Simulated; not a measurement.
## GaN (P6_3mc): C_N, q = +1

One charge state (+1) of a substitutional impurity in GaN (P6_3mc), run in a cell of 72 host atoms with 1 N taken out and 1 C put in.

Program: an electronic-structure code. Level of theory: plane-wave PAW DFT, r2SCAN; relaxation and single points of a defect supercell at fixed charge in a uniform background. Results are calculated unless marked as measured.

**1. Set-up**

The cell holds 72 atoms: 36 Ga, 35 N and 1 C. Cell: a = 9.550 Å, b = 9.550 Å, c = 10.368 Å, α = 90.0°, β = 90.0°, γ = 120.0°. It derives from GaN (space group P6_3mc). Nearest the centre at fractional (0.556, 0.444, 0.438): C35 at 0.00 Å, Ga26 at 1.95 Å, Ga58 at 1.95 Å, Ga34 at 1.95 Å, Ga33 at 1.95 Å, N28 at 3.18 Å, N32 at 3.18 Å, N60 at 3.18 Å. The cell carries charge +1.

Coordinates:

```xyz
72
Lattice="9.5498 0.0000 0.0000 -4.7749 8.2704 0.0000 0.0000 0.0000 10.3677" Properties=species:S:1:pos:R:3 pbc="T T T"
Ga    1.5916    0.9189    2.5873
Ga    0.0000    1.8379    5.1792
N     1.5916    0.9189    4.5405
N     0.0000    1.8379    1.9486
Ga    1.5916    0.9189    7.7711
Ga    0.0000    1.8379   10.3630
N     1.5916    0.9189    9.7243
N     0.0000    1.8379    7.1324
Ga    0.0000    3.6757    2.5873
Ga   -1.5916    4.5947    5.1792
N     0.0000    3.6757    4.5405
N    -1.5916    4.5947    1.9486
Ga    0.0000    3.6757    7.7711
Ga   -1.5916    4.5947   10.3630
N     0.0000    3.6757    9.7243
N    -1.5916    4.5947    7.1324
Ga   -1.5916    6.4325    2.5873
Ga   -3.1833    7.3515    5.1792
N    -1.5916    6.4325    4.5405
N    -3.1833    7.3515    1.9486
Ga   -1.5916    6.4325    7.7711
Ga   -3.1833    7.3515   10.3630
N    -1.5916    6.4325    9.7243
N    -3.1833    7.3515    7.1324
Ga    4.7749    0.9189    2.5873
Ga    3.1833    1.8379    5.1792
N     4.7749    0.9189    4.5405
N     3.1833    1.8379    1.9486
Ga    4.7749    0.9189    7.7711
Ga    3.1833    1.8379   10.3630
N     4.7749    0.9189    9.7243
N     3.1833    1.8379    7.1324
Ga    3.1833    3.6757    2.5873
Ga    1.5916    4.5947    5.1792
C     3.1833    3.6757    4.5405
N     1.5916    4.5947    1.9486
Ga    3.1833    3.6757    7.7711
Ga    1.5916    4.5947   10.3630
N     3.1833    3.6757    9.7243
N     1.5916    4.5947    7.1324
Ga    1.5916    6.4325    2.5873
Ga    0.0000    7.3515    5.1792
N     1.5916    6.4325    4.5405
N     0.0000    7.3515    1.9486
Ga    1.5916    6.4325    7.7711
Ga    0.0000    7.3515   10.3630
N     1.5916    6.4325    9.7243
N     0.0000    7.3515    7.1324
Ga    7.9582    0.9189    2.5873
Ga    6.3665    1.8379    5.1792
N     7.9582    0.9189    4.5405
N     6.3665    1.8379    1.9486
Ga    7.9582    0.9189    7.7711
Ga    6.3665    1.8379   10.3630
N     7.9582    0.9189    9.7243
N     6.3665    1.8379    7.1324
Ga    6.3665    3.6757    2.5873
Ga    4.7749    4.5947    5.1792
N     6.3665    3.6757    4.5405
N     4.7749    4.5947    1.9486
Ga    6.3665    3.6757    7.7711
Ga    4.7749    4.5947   10.3630
N     6.3665    3.6757    9.7243
N     4.7749    4.5947    7.1324
Ga    4.7749    6.4325    2.5873
Ga    3.1833    7.3515    5.1792
N     4.7749    6.4325    4.5405
N     3.1833    7.3515    1.9486
Ga    4.7749    6.4325    7.7711
Ga    3.1833    7.3515   10.3630
N     4.7749    6.4325    9.7243
N     3.1833    7.3515    7.1324
```

Screening for the image-charge correction: ε∞ = (5.83, 5.83, 6.02), ε0 = (10.10, 10.10, 11.19), computed on the host (DFPT, PBEsol, on the r2SCAN cell), and a cell off the functional's own equilibrium shifts the ionic part.

The cell's shortest repeat is 9.5 Å.

**2. Geometry, r2SCAN**

Each atom starts 0.05 Å or so off its site in a random direction: a symmetric start keeps its symmetry, and would miss off-centre moves and Jahn–Teller distortions. Forces are taken at one point at (¼, ¼, ¼). The cell holds 1 electron fewer than the neutral one, with a uniform background that keeps it neutral on the whole.

File qp1.relax/input.yaml:

```yaml
crystal:
  lattice:
    - [9.54981763, 0.0, 0.0]
    - [-4.77490882, 8.27038467, 0.0]
    - [0.0, 0.0, 10.36766323]
  atoms:
    - { symbol: Ga, position: [0.22222222, 0.11111111, 0.24955312] }
    - { symbol: Ga, position: [0.11111111, 0.22222222, 0.49955312] }
    - { symbol: "N", position: [0.22222222, 0.11111111, 0.43794688] }
    - { symbol: "N", position: [0.11111111, 0.22222222, 0.18794688] }
    - { symbol: Ga, position: [0.22222222, 0.11111111, 0.74955312] }
    - { symbol: Ga, position: [0.11111111, 0.22222222, 0.99955312] }
    - { symbol: "N", position: [0.22222222, 0.11111111, 0.93794688] }
    - { symbol: "N", position: [0.11111111, 0.22222222, 0.68794688] }
    - { symbol: Ga, position: [0.22222222, 0.44444444, 0.24955312] }
    - { symbol: Ga, position: [0.11111111, 0.55555556, 0.49955312] }
    - { symbol: "N", position: [0.22222222, 0.44444444, 0.43794688] }
    - { symbol: "N", position: [0.11111111, 0.55555556, 0.18794688] }
    - { symbol: Ga, position: [0.22222222, 0.44444444, 0.74955312] }
    - { symbol: Ga, position: [0.11111111, 0.55555556, 0.99955312] }
    - { symbol: "N", position: [0.22222222, 0.44444444, 0.93794688] }
    - { symbol: "N", position: [0.11111111, 0.55555556, 0.68794688] }
    - { symbol: Ga, position: [0.22222222, 0.77777778, 0.24955312] }
    - { symbol: Ga, position: [0.11111111, 0.88888889, 0.49955312] }
    - { symbol: "N", position: [0.22222222, 0.77777778, 0.43794688] }
    - { symbol: "N", position: [0.11111111, 0.88888889, 0.18794688] }
    - { symbol: Ga, position: [0.22222222, 0.77777778, 0.74955312] }
    - { symbol: Ga, position: [0.11111111, 0.88888889, 0.99955312] }
    - { symbol: "N", position: [0.22222222, 0.77777778, 0.93794688] }
    - { symbol: "N", position: [0.11111111, 0.88888889, 0.68794688] }
    - { symbol: Ga, position: [0.55555556, 0.11111111, 0.24955312] }
    - { symbol: Ga, position: [0.44444444, 0.22222222, 0.49955312] }
    - { symbol: "N", position: [0.55555556, 0.11111111, 0.43794688] }
    - { symbol: "N", position: [0.44444444, 0.22222222, 0.18794688] }
    - { symbol: Ga, position: [0.55555556, 0.11111111, 0.74955312] }
    - { symbol: Ga, position: [0.44444444, 0.22222222, 0.99955312] }
    - { symbol: "N", position: [0.55555556, 0.11111111, 0.93794688] }
    - { symbol: "N", position: [0.44444444, 0.22222222, 0.68794688] }
    - { symbol: Ga, position: [0.55555556, 0.44444444, 0.24955312] }
    - { symbol: Ga, position: [0.44444444, 0.55555556, 0.49955312] }
    - { symbol: C, position: [0.55555556, 0.44444444, 0.43794688] }
    - { symbol: "N", position: [0.44444444, 0.55555556, 0.18794688] }
    - { symbol: Ga, position: [0.55555556, 0.44444444, 0.74955312] }
    - { symbol: Ga, position: [0.44444444, 0.55555556, 0.99955312] }
    - { symbol: "N", position: [0.55555556, 0.44444444, 0.93794688] }
    - { symbol: "N", position: [0.44444444, 0.55555556, 0.68794688] }
    - { symbol: Ga, position: [0.55555556, 0.77777778, 0.24955312] }
    - { symbol: Ga, position: [0.44444444, 0.88888889, 0.49955312] }
    - { symbol: "N", position: [0.55555556, 0.77777778, 0.43794688] }
    - { symbol: "N", position: [0.44444444, 0.88888889, 0.18794688] }
    - { symbol: Ga, position: [0.55555556, 0.77777778, 0.74955312] }
    - { symbol: Ga, position: [0.44444444, 0.88888889, 0.99955312] }
    - { symbol: "N", position: [0.55555556, 0.77777778, 0.93794688] }
    - { symbol: "N", position: [0.44444444, 0.88888889, 0.68794688] }
    - { symbol: Ga, position: [0.88888889, 0.11111111, 0.24955312] }
    - { symbol: Ga, position: [0.77777778, 0.22222222, 0.49955312] }
    - { symbol: "N", position: [0.88888889, 0.11111111, 0.43794688] }
    - { symbol: "N", position: [0.77777778, 0.22222222, 0.18794688] }
    - { symbol: Ga, position: [0.88888889, 0.11111111, 0.74955312] }
    - { symbol: Ga, position: [0.77777778, 0.22222222, 0.99955312] }
    - { symbol: "N", position: [0.88888889, 0.11111111, 0.93794688] }
    - { symbol: "N", position: [0.77777778, 0.22222222, 0.68794688] }
    - { symbol: Ga, position: [0.88888889, 0.44444444, 0.24955312] }
    - { symbol: Ga, position: [0.77777778, 0.55555556, 0.49955312] }
    - { symbol: "N", position: [0.88888889, 0.44444444, 0.43794688] }
    - { symbol: "N", position: [0.77777778, 0.55555556, 0.18794688] }
    - { symbol: Ga, position: [0.88888889, 0.44444444, 0.74955312] }
    - { symbol: Ga, position: [0.77777778, 0.55555556, 0.99955312] }
    - { symbol: "N", position: [0.88888889, 0.44444444, 0.93794688] }
    - { symbol: "N", position: [0.77777778, 0.55555556, 0.68794688] }
    - { symbol: Ga, position: [0.88888889, 0.77777778, 0.24955312] }
    - { symbol: Ga, position: [0.77777778, 0.88888889, 0.49955312] }
    - { symbol: "N", position: [0.88888889, 0.77777778, 0.43794688] }
    - { symbol: "N", position: [0.77777778, 0.88888889, 0.18794688] }
    - { symbol: Ga, position: [0.88888889, 0.77777778, 0.74955312] }
    - { symbol: Ga, position: [0.77777778, 0.88888889, 0.99955312] }
    - { symbol: "N", position: [0.88888889, 0.77777778, 0.93794688] }
    - { symbol: "N", position: [0.77777778, 0.88888889, 0.68794688] }
  host:
    repeats: [3, 3, 2]
    atoms:
      - { symbol: Ga, position: [0.66666667, 0.33333333, 0.49910624] }
      - { symbol: Ga, position: [0.33333333, 0.66666667, 0.99910624] }
      - { symbol: "N", position: [0.66666667, 0.33333333, 0.87589376] }
      - { symbol: "N", position: [0.33333333, 0.66666667, 0.37589376] }
total_charge: 1
basis:
  ecutwfc: 500
  xc_grid: 2
hamiltonian:
  xc: r2scan
  pseudopotentials: { kind: paw, paw: { folder: soft_1 } }
kpoints:
  mp_grid: { grid: [1, 1, 1], shift: [0.25, 0.25, 0.25] }
scf:
  occupations: { method: fixed }
  max_iter: 80
output:
  forces: true
  charged_corrections:
    epsilon: [5.83, 5.83, 6.02]
    static_epsilon: [10.1, 10.1, 11.19]
    defect_position: [0.555556, 0.444444, 0.437947]
relax:
  f_tol: 0.02
  max_steps: 80
  random_displacement: { amplitude: 0.05, seed: 9639 }
checkpoint:
  write: "../qp1.relax.run"
  compress: false
  write_wavefunctions: true
  write_every: 100000
```

Command:

```
> dft run input.yaml --threads 4 --pin off --max-ram 15073MiB --backend cpu --events-out ev --progress --plain --runs-dir out
```

Numbers of over 12 decimals in the logs are rounded to 6 here.

Output:

```text
[... repeated set-up lines and file paths are left out, and long positions are rounded to six places ...]
Engine: dft, aarch64-unknown-linux-gnu
Pseudopotentials: kind: paw
Pseudopotential: Ga, paw, valence charge 13, recommended cutoff 500 eV (meta_gga), soft_1/Ga.paw
Pseudopotential: N, paw, valence charge 5, recommended cutoff 500 eV (meta_gga), soft_1/N.paw
Pseudopotential: C, paw, valence charge 4, recommended cutoff 500 eV (meta_gga), soft_1/C.paw
Functional definition: r2SCAN
  parameter k0 = 0.174
  parameter k1 = 0.065
  parameter a1 = 4.9479
  exchange = r2scan_x(k0 = k0, k1 = k1, a1 = a1)
  correlation = r2scan_c
Crystal: 72 atoms, lattice volume = 818.845 Å³
Basis set: ecut = 500 eV, 20899 PW (Γ), exchange–correlation on 144×144×160 points (8 copies of the dense FFT grid, shifted against one another)
Bands: 395, of which v1, the nominal top of the filled ones, is band 323 counted from 1 (322 counted from 0)
Symmetry: 1 space group operations
k-points: 1
Non-local potential: Ga, projectors of the file, l = 0: 2, l = 1: 2, l = 2: 3, l = 3: 1
Non-local potential: N, projectors of the file, l = 0: 2, l = 1: 2, l = 2: 1
Non-local potential: C, projectors of the file, l = 0: 2, l = 1: 2, l = 2: 1
PAW form: soft (Blöchl's): semilocal exchange-correlation on the pseudo side does not see the compensation charge
PAW frozen core: Ga, regenerated for the run's functional (the file was generated under x = pbe(κ = 0.804, μ = 0.219515), c = pbe(β = 0.066725))
PAW frozen core: N, regenerated for the run's functional (the file was generated under x = pbe(κ = 0.804, μ = 0.219515), c = pbe(β = 0.066725))
PAW frozen core: C, regenerated for the run's functional (the file was generated under x = pbe(κ = 0.804, μ = 0.219515), c = pbe(β = 0.066725))
PAW one-centre angular grid: Ga, 590 points (default); XC on 160 Gauss nodes
PAW one-centre angular grid: N, 302 points (default); XC on 160 Gauss nodes
PAW one-centre angular grid: C, 302 points (default); XC on 219 of its mesh's 2255 points in the sphere
Initial density: superposition of atomic densities (chi_scale 0.1, normalization cell, long waves kept (reshape's long-wave potential 0.19 eV rms))
Initial wavefunctions: pseudopotential atomic-orbital guess
Functional: x = r2scan, c = r2scan; τ floored in thin density (d = 2e-4 eV/Å³)
SCF iter   1: F=—  HF=-150242.069005 eV  |F-HF|=—  |Δ(HF+E_count)|=         —  Δρ=1.19e-1  dr2=9.68e1  dr2_τ=9.92e0  ethr=3.10e-3  ⟨swp⟩=4.0  Hψ=1035  notcnv=0  defer=67
preconditioner: auto → Resta (q_TF=auto, 2.623 Å⁻¹)  ε∞=4.4  [insulator: Δε(μ)=0.013 eV  Ē_g=17.932 eV  n_scr=236 (ndim 8)  ℏωp=33.0 eV  f_vac=0.000  ε∞_Penn≈4.4]
SCF iter   2: F=—  HF=-150221.274295 eV  |F-HF|=—  |Δ(HF+E_count)|=    2.08e1  Δρ=5.30e-2  dr2=1.34e1  dr2_τ=1.34e0  ethr=3.10e-3  ⟨swp⟩=3.0  Hψ=762  notcnv=0  defer=70
SCF iter   3: F=—  HF=-150222.362884 eV  |F-HF|=—  |Δ(HF+E_count)|=    1.09e0  Δρ=2.21e-2  dr2=3.99e0  dr2_τ=2.88e-1  ethr=2.07e-3  ⟨swp⟩=2.0  Hψ=395  notcnv=0  defer=70
SCF iter   4: F=—  HF=-150222.404189 eV  |F-HF|=—  |Δ(HF+E_count)|=   4.13e-2  Δρ=1.48e-2  dr2=2.87e0  dr2_τ=2.18e-1  ethr=6.18e-4  ⟨swp⟩=3.0  Hψ=626  notcnv=0  defer=70
SCF iter   5: F=—  HF=-150222.038551 eV  |F-HF|=—  |Δ(HF+E_count)|=   3.66e-1  Δρ=6.32e-3  dr2=2.76e-1  dr2_τ=1.61e-2  ethr=4.44e-4  ⟨swp⟩=2.0  Hψ=433  notcnv=0  defer=70
SCF iter   6: F=—  HF=-150222.071849 eV  |F-HF|=—  |Δ(HF+E_count)|=   3.33e-2  Δρ=7.54e-3  dr2=4.36e-1  dr2_τ=1.83e-2  ethr=4.27e-5  ⟨swp⟩=2.0  Hψ=440  notcnv=0  defer=70
SCF iter   7: F=—  HF=-150222.084252 eV  |F-HF|=—  |Δ(HF+E_count)|=   1.24e-2  Δρ=7.55e-3  dr2=6.11e-1  dr2_τ=1.78e-2  ethr=4.27e-5  ⟨swp⟩=2.0  Hψ=388  notcnv=0  defer=70
SCF iter   8: F=—  HF=-150222.067469 eV  |F-HF|=—  |Δ(HF+E_count)|=   1.68e-2  Δρ=3.97e-3  dr2=1.34e-1  dr2_τ=9.05e-3  ethr=4.27e-5  ⟨swp⟩=2.0  Hψ=341  notcnv=0  defer=70
SCF iter   9: F=—  HF=-150222.060302 eV  |F-HF|=—  |Δ(HF+E_count)|=   7.17e-3  Δρ=2.80e-3  dr2=4.98e-2  dr2_τ=6.97e-4  ethr=2.07e-5  ⟨swp⟩=2.0  Hψ=332  notcnv=0  defer=70
SCF iter  10: F=—  HF=-150222.057695 eV  |F-HF|=—  |Δ(HF+E_count)|=   2.61e-3  Δρ=2.94e-3  dr2=4.74e-2  dr2_τ=1.49e-3  ethr=7.72e-6  ⟨swp⟩=2.0  Hψ=440  notcnv=0  defer=70
SCF iter  11: F=—  HF=-150222.057150 eV  |F-HF|=—  |Δ(HF+E_count)|=   5.46e-4  Δρ=2.48e-3  dr2=5.66e-2  dr2_τ=1.25e-3  ethr=7.34e-6  ⟨swp⟩=2.0  Hψ=331  notcnv=0  defer=65
SCF iter  12: F=—  HF=-150222.058606 eV  |F-HF|=—  |Δ(HF+E_count)|=   1.46e-3  Δρ=5.54e-3  dr2=3.00e-1  dr2_τ=8.20e-3  ethr=7.34e-6  ⟨swp⟩=1.0  Hψ=330  notcnv=0  defer=65  recentre
SCF iter  13: F=—  HF=-150222.056850 eV  |F-HF|=—  |Δ(HF+E_count)|=   1.76e-3  Δρ=7.71e-4  dr2=4.57e-3  dr2_τ=8.43e-5  ethr=7.34e-6  ⟨swp⟩=1.0  Hψ=330  notcnv=0  defer=65
SCF iter  14: F=—  HF=-150222.057677 eV  |F-HF|=—  |Δ(HF+E_count)|=   8.26e-4  Δρ=2.55e-3  dr2=6.37e-2  dr2_τ=1.36e-3  ethr=7.08e-7  ⟨swp⟩=1.0  Hψ=395  notcnv=0  defer=65
SCF iter  15: F=—  HF=-150222.057500 eV  |F-HF|=—  |Δ(HF+E_count)|=   1.77e-4  Δρ=1.90e-3  dr2=3.57e-2  dr2_τ=9.67e-4  ethr=7.08e-7  ⟨swp⟩=1.0  Hψ=330  notcnv=0  defer=65
SCF iter  16: F=—  HF=-150222.057328 eV  |F-HF|=—  |Δ(HF+E_count)|=   1.72e-4  Δρ=7.63e-4  dr2=4.42e-3  dr2_τ=9.14e-5  ethr=7.08e-7  ⟨swp⟩=1.0  Hψ=330  notcnv=0  defer=65
[...]
relax step   6: F+E_penalty+E_count = -150223.86818919 eV  Δ(F+E_penalty+E_count) = -9.419e-3 eV  max|allowed force component| = 8.912e-2 eV/Å  Δτ_max = 0.0217 Å  (8 SCF iters, dr2 threshold 2.26e-6 eV, accepted)
relax step   7: F+E_penalty+E_count = -150223.87139946 eV  Δ(F+E_penalty+E_count) = -3.210e-3 eV  max|allowed force component| = 6.904e-2 eV/Å  Δτ_max = 0.0145 Å  (7 SCF iters, dr2 threshold 1.74e-6 eV, accepted)
relax step   8: F+E_penalty+E_count = -150223.87312681 eV  Δ(F+E_penalty+E_count) = -1.727e-3 eV  max|allowed force component| = 3.297e-2 eV/Å  Δτ_max = 0.0115 Å  (8 SCF iters, dr2 threshold 1.05e-6 eV, accepted)
relax step   9: F+E_penalty+E_count = -150223.87365346 eV  Δ(F+E_penalty+E_count) = -5.266e-4 eV  max|allowed force component| = 4.460e-2 eV/Å  Δτ_max = 0.0089 Å  (8 SCF iters, accepted)
relax step  10: F+E_penalty+E_count = -150223.87382846 eV  Δ(F+E_penalty+E_count) = -1.750e-4 eV  max|allowed force component| = 1.065e-2 eV/Å  Δτ_max = 0.0067 Å  (7 SCF iters, dr2 threshold 4.54e-7 eV, accepted)
[...]
relax step  11: F+E_penalty+E_count = -150223.87382851 eV  Δ(F+E_penalty+E_count) = -4.831e-8 eV  max|allowed force component| = 1.053e-2 eV/Å  Δτ_max = 0.0000 Å  (2 SCF iters, accepted)
NSCF: frozen V_eff on 1 k-points
the band table was solved once a step of the walk had ended and its energy, with any forces and stress, was formed, with the checks that follow a solve (1492 applications of the Hamiltonian). They found nothing against the state; [...]
iter 1 solved again at ethr=1.18e-11 eV; its pass at ethr=3.10e-3 eV (dr2=7.62e-8 eV) is discarded
SCF iter   1: F=—  HF=-150223.873828 eV  |F-HF|=—  |Δ(HF+E_count)|=         —  Δρ=3.26e-6  dr2=7.61e-8  dr2_τ=4.53e-9  ethr=1.18e-11  ⟨swp⟩=1.0  Hψ=1099  notcnv=0
SCF iter   2: F=-150223.873829 eV  HF=-150223.873829 eV  |F-HF|=1.22e-8  |Δ(HF+E_count)|=   2.11e-8  Δρ=2.10e-6  dr2=3.42e-8  dr2_τ=1.42e-9  ethr=1.18e-11  ⟨swp⟩=3.0  Hψ=1010  notcnv=0
SCF 12 converged in 2 iterations: F = -150223.873829 eV  dr2 = 3.42e-8
NSCF: frozen V_eff on 1 k-points
the band table was solved once a step of the walk had ended and its energy, with any forces and stress, was formed, with the checks that follow a solve (1117 applications of the Hamiltonian). They found nothing against the state; [...]
SCF converged after 2 iterations
Free energy (F): -150223.873829 eV
Harris-Foulkes:  -150223.873829 eV  (|F-HF|=1.22e-8)
Internal energy: -150223.873829 eV  (E = F + TS)
E sigma→0 (E₀):  -150223.873829 eV
Fermi energy:    9.242142 eV
--- Per-component energies (eV) ---
  E_band       = -554.640903
  E_kinetic    = 8595.910347
  E_local      = -50920.130205  (includes V_loc(G=0)·N_el)
  E_nonlocal   = -1923.778637
  E_hartree    = 32339.006875
  E_xc         = -4148.506382
  E_vxc        = -5007.312000  (∫ρ·V_xc dr)
  E_paw        = -77054.721631  (= ΣΔE_a)
  E_vpaw       = -16250.017641  (= ΣTr[D̂ρ^β])
  E_aug_tail   = 0.000860  (compensation charges beyond the density's cutoff)
  E_vtau       = 272.671679  (kinetic-family band-sum trace: ∫τ·v_τ [+ j·A + Jᵃ·Aᵃ] dr)
  E_ewald      = -57087.085162
  E_core_change = -24.569894  (= ΣΔE_core)
  E_smearing   = -0.000000  (= −TS)
  E_closure    = 0.000000  (closes the sum)
  E_deformation_potential = 18.108961  (in the stress; not in F)
  Σ components = -150223.873829   (vs F -150223.873829, Δ=0.00e0)
--- Forces (eV/Å), atoms counted from 1 ---
  atom   1  Ga    -0.00619390    -0.00485455     0.00802067
  atom   2  Ga     0.00226046     0.00126397    -0.00240270
  [... 23 atoms left out ...]
  atom  26  Ga     0.00285833    -0.00640019    -0.00802321
  [... 1 atom left out ...]
  atom  28  N      0.00189267     0.00803689     0.00769070
  [... 3 atoms left out ...]
  atom  32  N     -0.00196856     0.00106951     0.00421255
  atom  33  Ga    -0.00808082     0.00147398     0.00383466
  atom  34  Ga    -0.00382515     0.00149309    -0.01053997
  atom  35  C     -0.00037491     0.00323237    -0.00930531
  atom  36  N      0.00748166    -0.00199146     0.00627835
  [... 21 atoms left out ...]
  atom  58  Ga     0.00686877    -0.00305958    -0.00798982
  [... 1 atom left out ...]
  atom  60  N     -0.00392566    -0.00169073     0.00821090
  [... 3 atoms left out ...]
  atom  64  N     -0.00123436     0.00102944     0.00350469
  [... 8 atoms left out ...]
  max |Σ_I F_I| component: 7.85e-3 eV/Å
--- Charged-cell corrections in eV (Makov–Payne, q = +1.000 e, ε = [10.100, 10.100, 11.190]) ---
  F (periodic)     = -150223.873829  (uncorrected; the corrections below are reported, never added to it)
  E_corr1          = +0.209877  (monopole, q²α_M/2ε̄L, of the cell on which ε is isotropic)
  F Makov-Payne    = -150223.663952  (F + E_corr1; no measured alignment; for a localised charge, not one spread in a band: unchecked)
  no potential alignment in this run, which stands beside a crystal: run the host's input off dft write-host-input, and read the two finished runs by dft place-levels (neither reads a slab, a wire or a sheet, whose cell leaves a vacuum)
--- Band table (eV) ---
  k-point 0: bands = ["-7.1426", "-6.9567", "-6.9073", "-6.8495", [... 387 left out ...] "18.5229", "18.6033", "18.6276", "18.6935"]
--- Relaxed structure (11 steps of the walk, 11 accepted, 0 SCFs on fresh bases) ---
  F+E_penalty+E_count = -150223.87382851 eV   max|allowed force component| = 1.053e-2 eV/Å
  atoms:
    - { symbol: Ga, position: [0.223051, 0.110610, 0.249445] }
    - { symbol: Ga, position: [0.109233, 0.221206, 0.500298] }
    [... 23 atoms left out ...]
    - { symbol: Ga, position: [0.437580, 0.220760, 0.501890] }
    [... 1 atom left out ...]
    - { symbol: N, position: [0.443576, 0.219610, 0.184895] }
    [... 3 atoms left out ...]
    - { symbol: N, position: [0.442773, 0.219885, 0.689849] }
    - { symbol: Ga, position: [0.557700, 0.442526, 0.247649] }
    - { symbol: Ga, position: [0.441639, 0.558173, 0.505239] }
    - { symbol: C, position: [0.556750, 0.442888, 0.435412] }
    - { symbol: N, position: [0.444774, 0.555542, 0.186441] }
    [... 21 atoms left out ...]
    - { symbol: Ga, position: [0.779118, 0.562571, 0.501643] }
    [... 1 atom left out ...]
    - { symbol: N, position: [0.780429, 0.556543, 0.184634] }
    [... 3 atoms left out ...]
    - { symbol: N, position: [0.780191, 0.557507, 0.689555] }
    [... 8 atoms left out ...]
```

Run time: 4.9 min. Hardware: 4 threads of Arm Neoverse V2, shared host; peak memory 2.8 GiB; 19 min of CPU time.

(Continued in part 2 of 2.)

[Logs are printed without paths, hosts, clocks, repeated set-up lines and the standing remarks that a program may print on its own settings, such as how far it seeks lower states.]

[Hosts, paths, dates, database ids (printed as entryN), source tags and the programs' standing remarks are cut or masked in the printed files.]

[A defect's name tells the site on which it was built; relaxed atoms can leave that site.]

[For some hosts the program warned that the k-mesh of the response run may be too coarse for force constants and the static dielectric constant; such warnings are not shown here.]
